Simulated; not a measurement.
# V_O (site 2) in NbPO5 (P4/nmm), charge +2, part 2 of 2

One charge state (+2) of a vacancy in NbPO5 (P4/nmm), run in a cell of 56 host atoms with 1 O taken out.

Plane-wave PAW DFT, PBEsol; relaxation and single points of a defect supercell at fixed charge in a uniform background.

So far: Set-up; Relaxing the atoms, PBEsol.

### Step 3. Levels and charges at this geometry

Level of this step: plane-wave PAW DFT, PBEsol; single point of a charged defect supercell on the structure relaxed with PBEsol.

This run also reports how far each state near the gap is spread.

File qp2.point/input.yaml:

```yaml
crystal:
  checkpoint: "../qp2.relax.run"
  host: checkpoint
total_charge: 2
basis:
  ecutwfc: 420
  xc_grid: 2
hamiltonian:
  xc: pbesol
kpoints:
  mp_grid: { grid: [1, 1, 1], shift: [0.25, 0.25, 0.25] }
scf:
  occupations: { method: fixed }
  max_iter: 80
output:
  forces: true
  eigenvalues: true
  charged_corrections:
    epsilon: [4.22, 4.22, 4.06]
    static_epsilon: [14.19, 14.19, 7.81]
    defect_position: [0.25, 0.25, 0.599823]
  eigenstates: { localisation: true }
  populations: true
  band_densities: [{ bands: [v1, v1] }, { bands: [c1, c1] }]
  write_density: true
  write_potential: true
  volumetric_format: npy
  elf: true
checkpoint:
  read: "../qp2.relax.run"
  write: "../qp2.point.run"
  compress: false
  write_wavefunctions: false
  write_every: 100000
```

Command:

```
$ dft run input.yaml --threads 2 --pin off --max-ram 3768MiB --backend cpu --events-out ev --progress --plain --runs-dir out
```

Numbers of over 12 decimals in the logs are rounded to 6 here.

The log of the run:

```text
[...]
crystal.checkpoint: the structure is that of <dir>, a `relax` run, at its step 10: its result, under pbesol at a charge of 2 e; 55 atoms read, 0 with a starting moment; crystal.structure_sha256 for this input is
[...]
Crystal: 55 atoms, lattice volume = 677.447 Å³
Basis set: ecut = 420 eV, 13311 PW (Γ), exchange–correlation on 128×128×120 points (8 copies of the dense FFT grid, shifted against one another)
Bands: 243, of which v1, the nominal top of the filled ones, is band 188 counted from 1 (187 counted from 0)
Symmetry: 1 space group operations
[...]
k-points: 1
[...]
Stability of the state it starts from, as read at its close in the unpolarized treatment: not read negative (Ritz values of 1 − χ₀K, real part plus size of imaginary part, from 1.0 to 1.2, by its mixing steps under no symmetry)
[...]
SCF iter   1: F=—  HF=-63809.642000 eV  |F-HF|=—  |Δ(HF+E_count)|=         —  Δρ=3.44e-6  dr2=7.58e-8  ethr=6.37e-11  ⟨swp⟩=3.0  Hψ=589  notcnv=0
[...]
SCF iter   2: F=-63809.642000 eV  HF=-63809.642000 eV  |F-HF|=1.33e-9  |Δ(HF+E_count)|=   1.06e-8  Δρ=2.00e-6  dr2=2.78e-8  ethr=2.02e-11  ⟨swp⟩=9.0  Hψ=1391  notcnv=0
SCF 1 converged in 2 iterations: F = -63809.642000 eV  dr2 = 2.78e-8
[...]
SCF converged after 2 iterations
Free energy (F): -63809.642000 eV
[...]
Internal energy: -63809.642000 eV  (E = F + TS)
E sigma→0 (E₀):  -63809.642000 eV
Fermi energy:    5.484338 eV
[...]
--- Forces (eV/Å), atoms counted from 1 ---
  atom   1  Nb     0.00008023    -0.00023623     0.01224579
  atom   2  Nb     0.00297563    -0.00102759     0.00204076
  atom   3  Nb    -0.00336257    -0.00024790    -0.00763347
  [... 5 atoms left out ...]
  atom   9  O     -0.00059484     0.00237937     0.00244296
  [... 1 atom left out ...]
  atom  11  O      0.00103969    -0.00353296     0.00244095
  [... 5 atoms left out ...]
  atom  17  O      0.00388428    -0.00065128     0.00144087
  [... 1 atom left out ...]
  atom  19  O      0.00037649    -0.00044047     0.00202986
  [... 11 atoms left out ...]
  atom  31  Nb    -0.00375773    -0.00179274     0.00691174
  [... 5 atoms left out ...]
  atom  37  O      0.00082253    -0.00058302    -0.00407648
  [... 1 atom left out ...]
  atom  39  O     -0.00101295     0.00273190    -0.00589450
  [... 4 atoms left out ...]
  atom  44  O     -0.00040071    -0.00044883     0.00231086
  [... 1 atom left out ...]
  atom  46  O      0.00051626     0.00132412     0.00116878
  [... 9 atoms left out ...]
  max |Σ_I F_I| component: 2.51e-5 eV/Å
[...]
F Makov-Payne    = n/a  (the rows are of the electrons' constant alone; dft place-levels tells what screens the charge)
[...]
--- Band table (eV) ---
[...]
--- Löwdin populations: 55 sites ---
  site symbol       q [e]
     0     Nb     11.4085
     1     Nb     11.4086
     2     Nb     11.3359
  [... 5 atoms left out ...]
     8      O      6.6388
  [... 1 atom left out ...]
    10      O      6.6387
  [... 5 atoms left out ...]
    16      O      6.6422
  [... 1 atom left out ...]
    18      O      6.6423
  [... 11 atoms left out ...]
    30     Nb     11.3528
  [... 5 atoms left out ...]
    36      O      6.6313
  [... 1 atom left out ...]
    38      O      6.6307
  [... 4 atoms left out ...]
    43      O      6.6327
  [... 1 atom left out ...]
    45      O      6.6327
  [... 9 atoms left out ...]
  spilling = 0.010794 (of n_electrons = 376.000000)
--- Band densities, each state counted as filled ---
  window                                       electrons  max residual (eV)  cut levels
  bands: [v1, v1]                               2.000000             1.7e-9           0
  bands: [c1, c1]                               2.000000             2.4e-5           0
```

Wall time 16 s (2 threads of Arm Neoverse V2, shared host); peak memory 1.1 GiB.

From eigenstates.tsv, first k-point; energies on the run's zero. The participation number counts the atoms that a state is spread over, of 55; bands count from 0.

| spin | band | energy (eV) | occupation | participation | largest share on | share |
| --- | --- | --- | --- | --- | --- | --- |
| both | 182 | 5.178 | 2.00 | 28.1 | O41 | 0.07 |
| both | 183 | 5.222 | 2.00 | 28.4 | O14 | 0.07 |
| both | 184 | 5.258 | 2.00 | 23.4 | O50 | 0.06 |
| both | 185 | 5.346 | 2.00 | 28.2 | O20 | 0.05 |
| both | 186 | 5.371 | 2.00 | 29.0 | O47 | 0.05 |
| both | 187 | 5.484 | 2.00 | 21.5 | O43 | 0.07 |
| both | 188 | 7.868 | 0.00 | 4.3 | Nb3 | 0.42 |
| both | 189 | 7.875 | 0.00 | 4.1 | Nb3 | 0.44 |
| both | 190 | 8.637 | 0.00 | 5.4 | Nb3 | 0.31 |
| both | 191 | 8.730 | 0.00 | 6.4 | Nb31 | 0.32 |
| both | 192 | 8.817 | 0.00 | 5.9 | Nb3 | 0.34 |

Under PBEsol at one point at (¼, ¼, ¼), the highest filled state is spread over 21 of 55 atoms, and the lowest empty one, 2.38 eV above it, is spread over 4 of 55 atoms.

Valence electrons by atom (Löwdin), nearest atoms first, with the excess over far atoms of the same element, which can also hold differences between inequivalent host sites (the log counts sites from 0):

| atom | distance from the centre (Å) | electrons | excess |
| --- | --- | --- | --- |
| Nb3 | 2.18 | 11.336 | -0.069 |
| Nb31 | 2.30 | 11.353 | -0.052 |
| O46 | 2.68 | 6.633 | 0.013 |
| O44 | 2.68 | 6.633 | 0.013 |
| O37 | 2.74 | 6.631 | 0.012 |
| O39 | 2.75 | 6.631 | 0.011 |
| O19 | 2.78 | 6.642 | 0.023 |
| O17 | 2.79 | 6.642 | 0.023 |

Smooth density of the highest filled band in the ab plane at fractional z = 0.606, through the centre, with atoms of Nb and O within 0.45 Å of it.

Ten steps, logarithmic in the rise over the least value, from '0' (0.00 Å⁻³) to '9' (0.20 Å⁻³), each cell a mean:
```
25652000133200000000000100
48982000145300000000000001
36851000123210000000000001
12310000001210000000000000
00000120000100000001000000
00000111000000000011000000
00000012100000000000100000
00000011000000000000000000
01100000014531000000000000
01341000059952000000000000
01331000158851000000000000
00110000134420121000000000
00000000011102554100012100
00000000000014896100013232
10000000000014785100001453
00000000000002441000000232
00000000000000000011000010
00000000000000000021110000
00000000000000000001210000
00000000000000110000000011
20000000000001331000001564
20000000000001341100004996
20000000000000110100004785
02221000011000000000002342
```
Columns run along a (9.1 Å), rows up along b (9.1 Å). Atoms in or near the plane, at fractional coordinates: Nb at (0.25, 0.75), Nb at (0.75, 0.25), O at (0.75, 0.75), O at (0.10, 0.90), O at (0.60, 0.40), O at (0.40, 0.90), O at (0.90, 0.41), O at (0.09, 0.60), O at (0.60, 0.10), O at (0.40, 0.60), O at (0.90, 0.10).

Smooth density of the lowest empty band in the ab plane at fractional z = 0.606, through the centre, with atoms of Nb and O within 0.45 Å of it.

Ten steps, logarithmic in the rise over the least value, from '0' (0.00 × 1e-3 Å⁻³) to '9' (3.56 × 1e-3 Å⁻³), each cell a mean:
```
14775310034200111000011110
26997432056321100000000011
36875554134542100000000001
36763477311321000000000001
24677687543100000001100001
13579877885310000001200000
01357677886531000000000000
12111686467641000000000000
34421465247741000000000001
34453134479620000000000001
11453013589841100000001111
01232111345422100110002210
11222222111212433432013420
21112344321224887754204433
20002455542215996776521564
00001356654214773579721342
01222256765322443368765200
02345435665421235787787521
02356643454321025777766542
01356653123222222358853564
12335554101123453047765796
24333443100123454225668897
24432221000111035212456664
12210000012110123101233321
```
Columns run along a (9.1 Å), rows up along b (9.1 Å). Atoms in or near the plane, at fractional coordinates: Nb at (0.25, 0.75), Nb at (0.75, 0.25), O at (0.75, 0.75), O at (0.10, 0.90), O at (0.60, 0.40), O at (0.40, 0.90), O at (0.90, 0.41), O at (0.09, 0.60), O at (0.60, 0.10), O at (0.40, 0.60), O at (0.90, 0.10).

ELF in the ab plane at fractional z = 0.606, through the centre, with atoms of Nb and O within 0.45 Å of it. It is the smooth field of the valence electrons, not physical close to the nuclei.

Values, 13 rows by 16 columns, each cell a mean:
```
0.58 0.77 0.81 0.40 0.16 0.72 0.78 0.70 0.28 0.17 0.14 0.03 0.02 0.07 0.15 0.17
0.72 0.78 0.73 0.30 0.21 0.61 0.75 0.81 0.40 0.03 0.09 0.36 0.42 0.18 0.02 0.16
0.28 0.43 0.32 0.64 0.65 0.42 0.42 0.44 0.12 0.05 0.52 0.76 0.72 0.67 0.16 0.03
0.22 0.33 0.31 0.66 0.60 0.48 0.24 0.24 0.04 0.07 0.58 0.74 0.67 0.72 0.19 0.03
0.73 0.79 0.65 0.32 0.31 0.51 0.78 0.78 0.31 0.02 0.17 0.50 0.57 0.29 0.03 0.18
0.66 0.75 0.81 0.37 0.21 0.77 0.76 0.75 0.30 0.09 0.05 0.03 0.04 0.05 0.10 0.19
0.26 0.44 0.42 0.12 0.07 0.40 0.51 0.31 0.35 0.62 0.59 0.19 0.11 0.56 0.68 0.47
0.35 0.05 0.02 0.01 0.01 0.02 0.05 0.20 0.73 0.74 0.80 0.36 0.21 0.77 0.72 0.78
0.25 0.02 0.01 0.00 0.00 0.01 0.01 0.16 0.66 0.77 0.51 0.43 0.49 0.42 0.71 0.70
0.03 0.00 0.00 0.00 0.00 0.00 0.00 0.02 0.10 0.17 0.31 0.65 0.52 0.53 0.14 0.13
0.25 0.02 0.01 0.00 0.00 0.01 0.01 0.08 0.47 0.64 0.41 0.53 0.60 0.38 0.61 0.64
0.41 0.05 0.02 0.01 0.00 0.01 0.03 0.18 0.73 0.74 0.78 0.36 0.17 0.71 0.74 0.80
0.23 0.32 0.33 0.10 0.03 0.21 0.32 0.22 0.45 0.73 0.75 0.33 0.12 0.61 0.74 0.58
```
Columns run along a (9.1 Å), rows up along b (9.1 Å). Atoms in or near the plane, at fractional coordinates: Nb at (0.25, 0.75), Nb at (0.75, 0.25), O at (0.75, 0.75), O at (0.10, 0.90), O at (0.60, 0.40), O at (0.40, 0.90), O at (0.90, 0.41), O at (0.09, 0.60), O at (0.60, 0.10), O at (0.40, 0.60), O at (0.90, 0.10).

### Step 4. A twin run

The first relaxation is repeated from undisplaced atoms, with a change in its input.

File qp2.try0/input.yaml:

```yaml
crystal:
  lattice:
    - [6.44834436, 6.44834436, 0.0]
    - [-6.44834436, 6.44834436, 0.0]
    - [0.0, 0.0, 4.07303905]
  atoms:
    - { symbol: Nb, position: [0.25, 0.75, 0.22141392] }
    - { symbol: Nb, position: [0.75, 0.25, 0.22141392] }
    - { symbol: Nb, position: [0.25, 0.25, 0.77858608] }
    - { symbol: Nb, position: [0.75, 0.75, 0.77858608] }
    - { symbol: P, position: [0.0, 0.0, 0.5] }
    - { symbol: P, position: [0.5, 0.5, 0.5] }
    - { symbol: P, position: [0.0, 0.5, 0.5] }
    - { symbol: P, position: [0.5, 0.0, 0.5] }
    - { symbol: O, position: [0.40245816, 0.40245816, 0.71630465] }
    - { symbol: O, position: [0.90245816, 0.90245816, 0.71630465] }
    - { symbol: O, position: [0.09754184, 0.09754184, 0.71630465] }
    - { symbol: O, position: [0.59754184, 0.59754184, 0.71630465] }
    - { symbol: O, position: [0.25, 0.25, 0.2128988] }
    - { symbol: O, position: [0.75, 0.75, 0.2128988] }
    - { symbol: O, position: [0.25, 0.75, 0.7871012] }
    - { symbol: O, position: [0.75, 0.25, 0.7871012] }
    - { symbol: O, position: [0.09754184, 0.40245816, 0.71630465] }
    - { symbol: O, position: [0.59754184, 0.90245816, 0.71630465] }
    - { symbol: O, position: [0.40245816, 0.09754184, 0.71630465] }
    - { symbol: O, position: [0.90245816, 0.59754184, 0.71630465] }
    - { symbol: O, position: [0.09754184, 0.90245816, 0.28369535] }
    - { symbol: O, position: [0.59754184, 0.40245816, 0.28369535] }
    - { symbol: O, position: [0.40245816, 0.90245816, 0.28369535] }
    - { symbol: O, position: [0.90245816, 0.40245816, 0.28369535] }
    - { symbol: O, position: [0.09754184, 0.59754184, 0.28369535] }
    - { symbol: O, position: [0.59754184, 0.09754184, 0.28369535] }
    - { symbol: O, position: [0.40245816, 0.59754184, 0.28369535] }
    - { symbol: O, position: [0.90245816, 0.09754184, 0.28369535] }
  supercell: [1, 1, 2]
  defects: [{ vacancy: 40 }]
total_charge: 2
basis:
  ecutwfc: 420
  xc_grid: 2
hamiltonian:
  xc: pbesol
kpoints:
  mp_grid: { grid: [1, 1, 1], shift: [0.25, 0.25, 0.25] }
scf:
  occupations: { method: fermi_dirac, width: 0.01 }
  max_iter: 80
output:
  forces: true
  charged_corrections:
    epsilon: [4.22, 4.22, 4.06]
    static_epsilon: [14.19, 14.19, 7.81]
    defect_position: [0.25, 0.25, 0.599823]
relax:
  f_tol: 0.02
  max_steps: 40
  escape_saddle: false
```

The log of the run:

```text
[...]
Crystal: 55 atoms, lattice volume = 677.447 Å³
Basis set: ecut = 420 eV, 13311 PW (Γ), exchange–correlation on 128×128×120 points (8 copies of the dense FFT grid, shifted against one another)
Bands: 243, of which v1, the nominal top of the filled ones, is band 188 counted from 1 (187 counted from 0)
Symmetry: 2 space group operations
k-points: 1
[...]
SCF iter   1: F=—  HF=-63808.571545 eV  |F-HF|=—  |Δ(HF+E_count)|=         —  Δρ=1.38e-2  dr2=4.60e0  ethr=1.77e-3  ⟨swp⟩=6.0  Hψ=1094  notcnv=0  defer=28
[...]
SCF iter  11: F=-63807.415658 eV  HF=-63807.415657 eV  |F-HF|=6.42e-7  |Δ(HF+E_count)|=   5.00e-6  Δρ=1.13e-5  dr2=1.17e-6  ethr=2.66e-9  ⟨swp⟩=4.0  Hψ=740  notcnv=0
SCF 1 converged in 11 iterations: F = -63807.415658 eV  dr2 = 1.17e-6
[...]
relax step   1: F+E_penalty+E_count = -63807.41565771 eV  Δ(F+E_penalty+E_count) = +0.000e0 eV  max|allowed force component| = 5.247e0 eV/Å  Δτ_max = 0.0000 Å  (11 SCF iters, dr2 threshold 1.00e-5 eV, accepted)
[...]
relax step   2: F+E_penalty+E_count = -63808.98721968 eV  Δ(F+E_penalty+E_count) = -1.572e0 eV  max|allowed force component| = 2.465e0 eV/Å  Δτ_max = 0.1951 Å  (8 SCF iters, dr2 threshold 1.00e-4 eV, accepted)
[...]
relax step   5: F+E_penalty+E_count = -63809.52272951 eV  Δ(F+E_penalty+E_count) = +6.799e-2 eV  max|allowed force component| = 5.257e-1 eV/Å  Δτ_max = 0.1456 Å  (8 SCF iters, dr2 threshold 2.60e-5 eV, rejected (line search))
[...]
relax step  10: F+E_penalty+E_count = -63809.64181999 eV  Δ(F+E_penalty+E_count) = -2.254e-4 eV  max|allowed force component| = 2.193e-2 eV/Å  Δτ_max = 0.0072 Å  (7 SCF iters, accepted)
[...]
relax step  11: F+E_penalty+E_count = -63809.64198793 eV  Δ(F+E_penalty+E_count) = -1.679e-4 eV  max|allowed force component| = 1.667e-2 eV/Å  Δτ_max = 0.0093 Å  (7 SCF iters, accepted)
NSCF: frozen V_eff on 1 k-points
[...]
SCF converged after 7 iterations
Free energy (F): -63809.641988 eV
[...]
Internal energy: -63809.641988 eV  (E = F + TS)
E sigma→0 (E₀):  -63809.641988 eV
Fermi energy:    6.674168 eV
[...]
--- Forces (eV/Å), atoms counted from 1 ---
  atom   1  Nb    -0.00075636    -0.00099178     0.00003646
  atom   2  Nb     0.00075636    -0.00099178     0.00003646
  atom   3  Nb     0.00000000     0.00184812    -0.00151716
  [... 5 atoms left out ...]
  atom   9  O      0.00000000    -0.00034766     0.00471061
  [... 1 atom left out ...]
  atom  11  O      0.00000000     0.00274933     0.00131516
  [... 5 atoms left out ...]
  atom  17  O      0.00200601     0.00103944     0.00032663
  [... 1 atom left out ...]
  atom  19  O     -0.00200601     0.00103944     0.00032663
  [... 11 atoms left out ...]
  atom  31  Nb     0.00000000    -0.00057373     0.00006478
  [... 5 atoms left out ...]
  atom  37  O      0.00000000     0.00124163    -0.01049976
  [... 1 atom left out ...]
  atom  39  O      0.00000000    -0.00215159    -0.00388200
  [... 4 atoms left out ...]
  atom  44  O      0.00276290     0.00177530     0.00458953
  [... 1 atom left out ...]
  atom  46  O     -0.00276290     0.00177530     0.00458953
  [... 9 atoms left out ...]
  max |Σ_I F_I| component: 5.51e-5 eV/Å
[...]
--- Band table (eV) ---
[...]
--- Relaxed structure (11 steps of the walk, 10 accepted, 0 SCFs on fresh bases) ---
  F+E_penalty+E_count = -63809.64198793 eV   max|allowed force component| = 1.667e-2 eV/Å
  atoms:
    - { symbol: Nb, position: [0.250131, 0.750111, 0.112309] }
    - { symbol: Nb, position: [0.750111, 0.250131, 0.112309] }
    - { symbol: Nb, position: [0.249952, 0.249952, 0.339951] }
    [... 5 atoms left out ...]
    - { symbol: O, position: [0.399934, 0.399934, 0.357073] }
    [... 1 atom left out ...]
    - { symbol: O, position: [0.099985, 0.099985, 0.357047] }
    [... 5 atoms left out ...]
    - { symbol: O, position: [0.100052, 0.400044, 0.361253] }
    [... 1 atom left out ...]
    - { symbol: O, position: [0.400044, 0.100052, 0.361253] }
    [... 11 atoms left out ...]
    - { symbol: Nb, position: [0.249863, 0.249863, 0.889949] }
    [... 5 atoms left out ...]
    - { symbol: O, position: [0.397067, 0.397067, 0.849801] }
    [... 1 atom left out ...]
    - { symbol: O, position: [0.102649, 0.102649, 0.850296] }
    [... 4 atoms left out ...]
    - { symbol: O, position: [0.103793, 0.395990, 0.841130] }
    [... 1 atom left out ...]
    - { symbol: O, position: [0.395990, 0.103793, 0.841130] }
    [... 9 atoms left out ...]
```

Wall time 2.6 min (2 threads); peak memory 1.1 GiB.

The change under test: symmetric start. Keys that steer the run, such as step limits, occupations and the start, can differ too, as the input shows.

The steps of the relaxation:

| step | energy less that of the first step (eV) | largest force component (eV/Å) |
| --- | --- | --- |
| 1 | 0.0000 | 5.2470 |
| 2 | -1.5716 | 2.4651 |
| 3 | -1.9970 | 2.2039 |
| 4 | -2.1751 | 0.5962 |
| 5 | -2.1071 | 0.5257 |
| 6 | -2.2231 | 0.1023 |
| 7 | -2.2233 | 0.1178 |
| 8 | -2.2244 | 0.0589 |
| 9 | -2.2259 | 0.0346 |
| 10 | -2.2262 | 0.0219 |
| 11 | -2.2263 | 0.0167 |

Relaxation step 5 was tried and not accepted.

The run keeps the 2 symmetry operations that it works with, so distortions that break them were not tested.

The atoms that moved most (Å):

| atom | dx | dy | dz | length |
| --- | --- | --- | --- | --- |
| Nb3 | 0.000 | -0.001 | -0.402 | 0.402 |
| O46 | -0.082 | -0.001 | -0.139 | 0.161 |
| O44 | 0.082 | -0.001 | -0.139 | 0.161 |
| O37 | 0.000 | -0.070 | -0.068 | 0.097 |
| O39 | 0.000 | 0.066 | -0.064 | 0.092 |
| O12 | 0.000 | -0.009 | 0.077 | 0.077 |
| O13 | 0.000 | -0.001 | 0.077 | 0.077 |
| O10 | 0.000 | 0.008 | 0.074 | 0.074 |

With the change (symmetric start) the relaxation ends 0.000 eV above the first, level with it.

From the caveats of place-levels on the PBEsol run of this state at one point at (¼, ¼, ¼), each cut to its opening words:

- charge +2: how wide its charge is, is not read beside other atoms or cores, and a band state would take no correction
- charge +2: its alignment with the host at atomic sites is doubtful: the mean over the far sites moves by -0.0737 eV from their farther parts to their nearer, more than [...]
- charge +2: the far atoms show a dipole or second moment of the defect's charge, for which the correction takes or leaves out 0.389 eV: further moments aren't read, and [...]
- charge +2: its displacements don't fall off away from the defect: farther atoms stand 0.025 Å off the host's places

The relaxation ends 40 meV an atom lower, with a largest force component of 0.017 eV/Å.

### Step 5. Results

```yaml
charge: +2
total_moment: none, the run has no spin polarisation
energy_gained_in_the_first_finished_relaxation_of_this_state_as_set_up: 2.66 eV, from the randomly displaced start
largest_displacement_from_the_ideal_sites: 0.40 Å
atoms_nearest_to_the_centre: Nb 2.18, Nb 2.30, O 2.68, O 2.68, O 2.74, O 2.75, O 2.78, O 2.79 Å
correction_by_place_levels_image_charge_and_alignment_pbesol: 0.81 eV
highest_filled_state_at_the_first_k_point: spread over 21 of 55 atoms
lowest_empty_state_at_the_first_k_point: 2.38 eV above it, spread over 4 of 55 atoms
```

At charge +2 the cell relaxes by 2.66 eV from its start (a figure that depends in part on that start) in its first finished relaxation; after the last one (PBEsol) atoms stand up to 0.40 Å from the ideal sites; at the first k-point the highest filled state is spread over 21 of 55 atoms and the lowest empty one lies 2.38 eV above it. place-levels (PBEsol) holds charge +2 at 0 μB, and puts (+2/+1) at 1.79 eV above the valence top, with a gap of 3.28 eV. The energy fell by 2.659 eV from the randomly displaced start; against the sites as typed, Nb3 ends farthest off, by 0.40 Å, once the mean shift is taken out. With the change (symmetric start) the relaxation ends 0.000 eV above the first, level with it. Limits: one k-point off the zone centre stands for the whole zone; the images are only 8.1 Å apart; PBEsol makes the gap too small and tends to spread out bound carriers.

[Logs are printed without paths, hosts, clocks, repeated set-up lines and the standing remarks that a program may print on its own settings, such as how far it seeks lower states.]

[Hosts, paths, dates, database ids (printed as entryN), source tags and the programs' standing remarks are cut or masked in the printed files.]

[A defect's name tells the site on which it was built; relaxed atoms can leave that site.]

[For some hosts the program warned that the k-mesh of the response run may be too coarse for force constants and the static dielectric constant; such warnings are not shown here.]
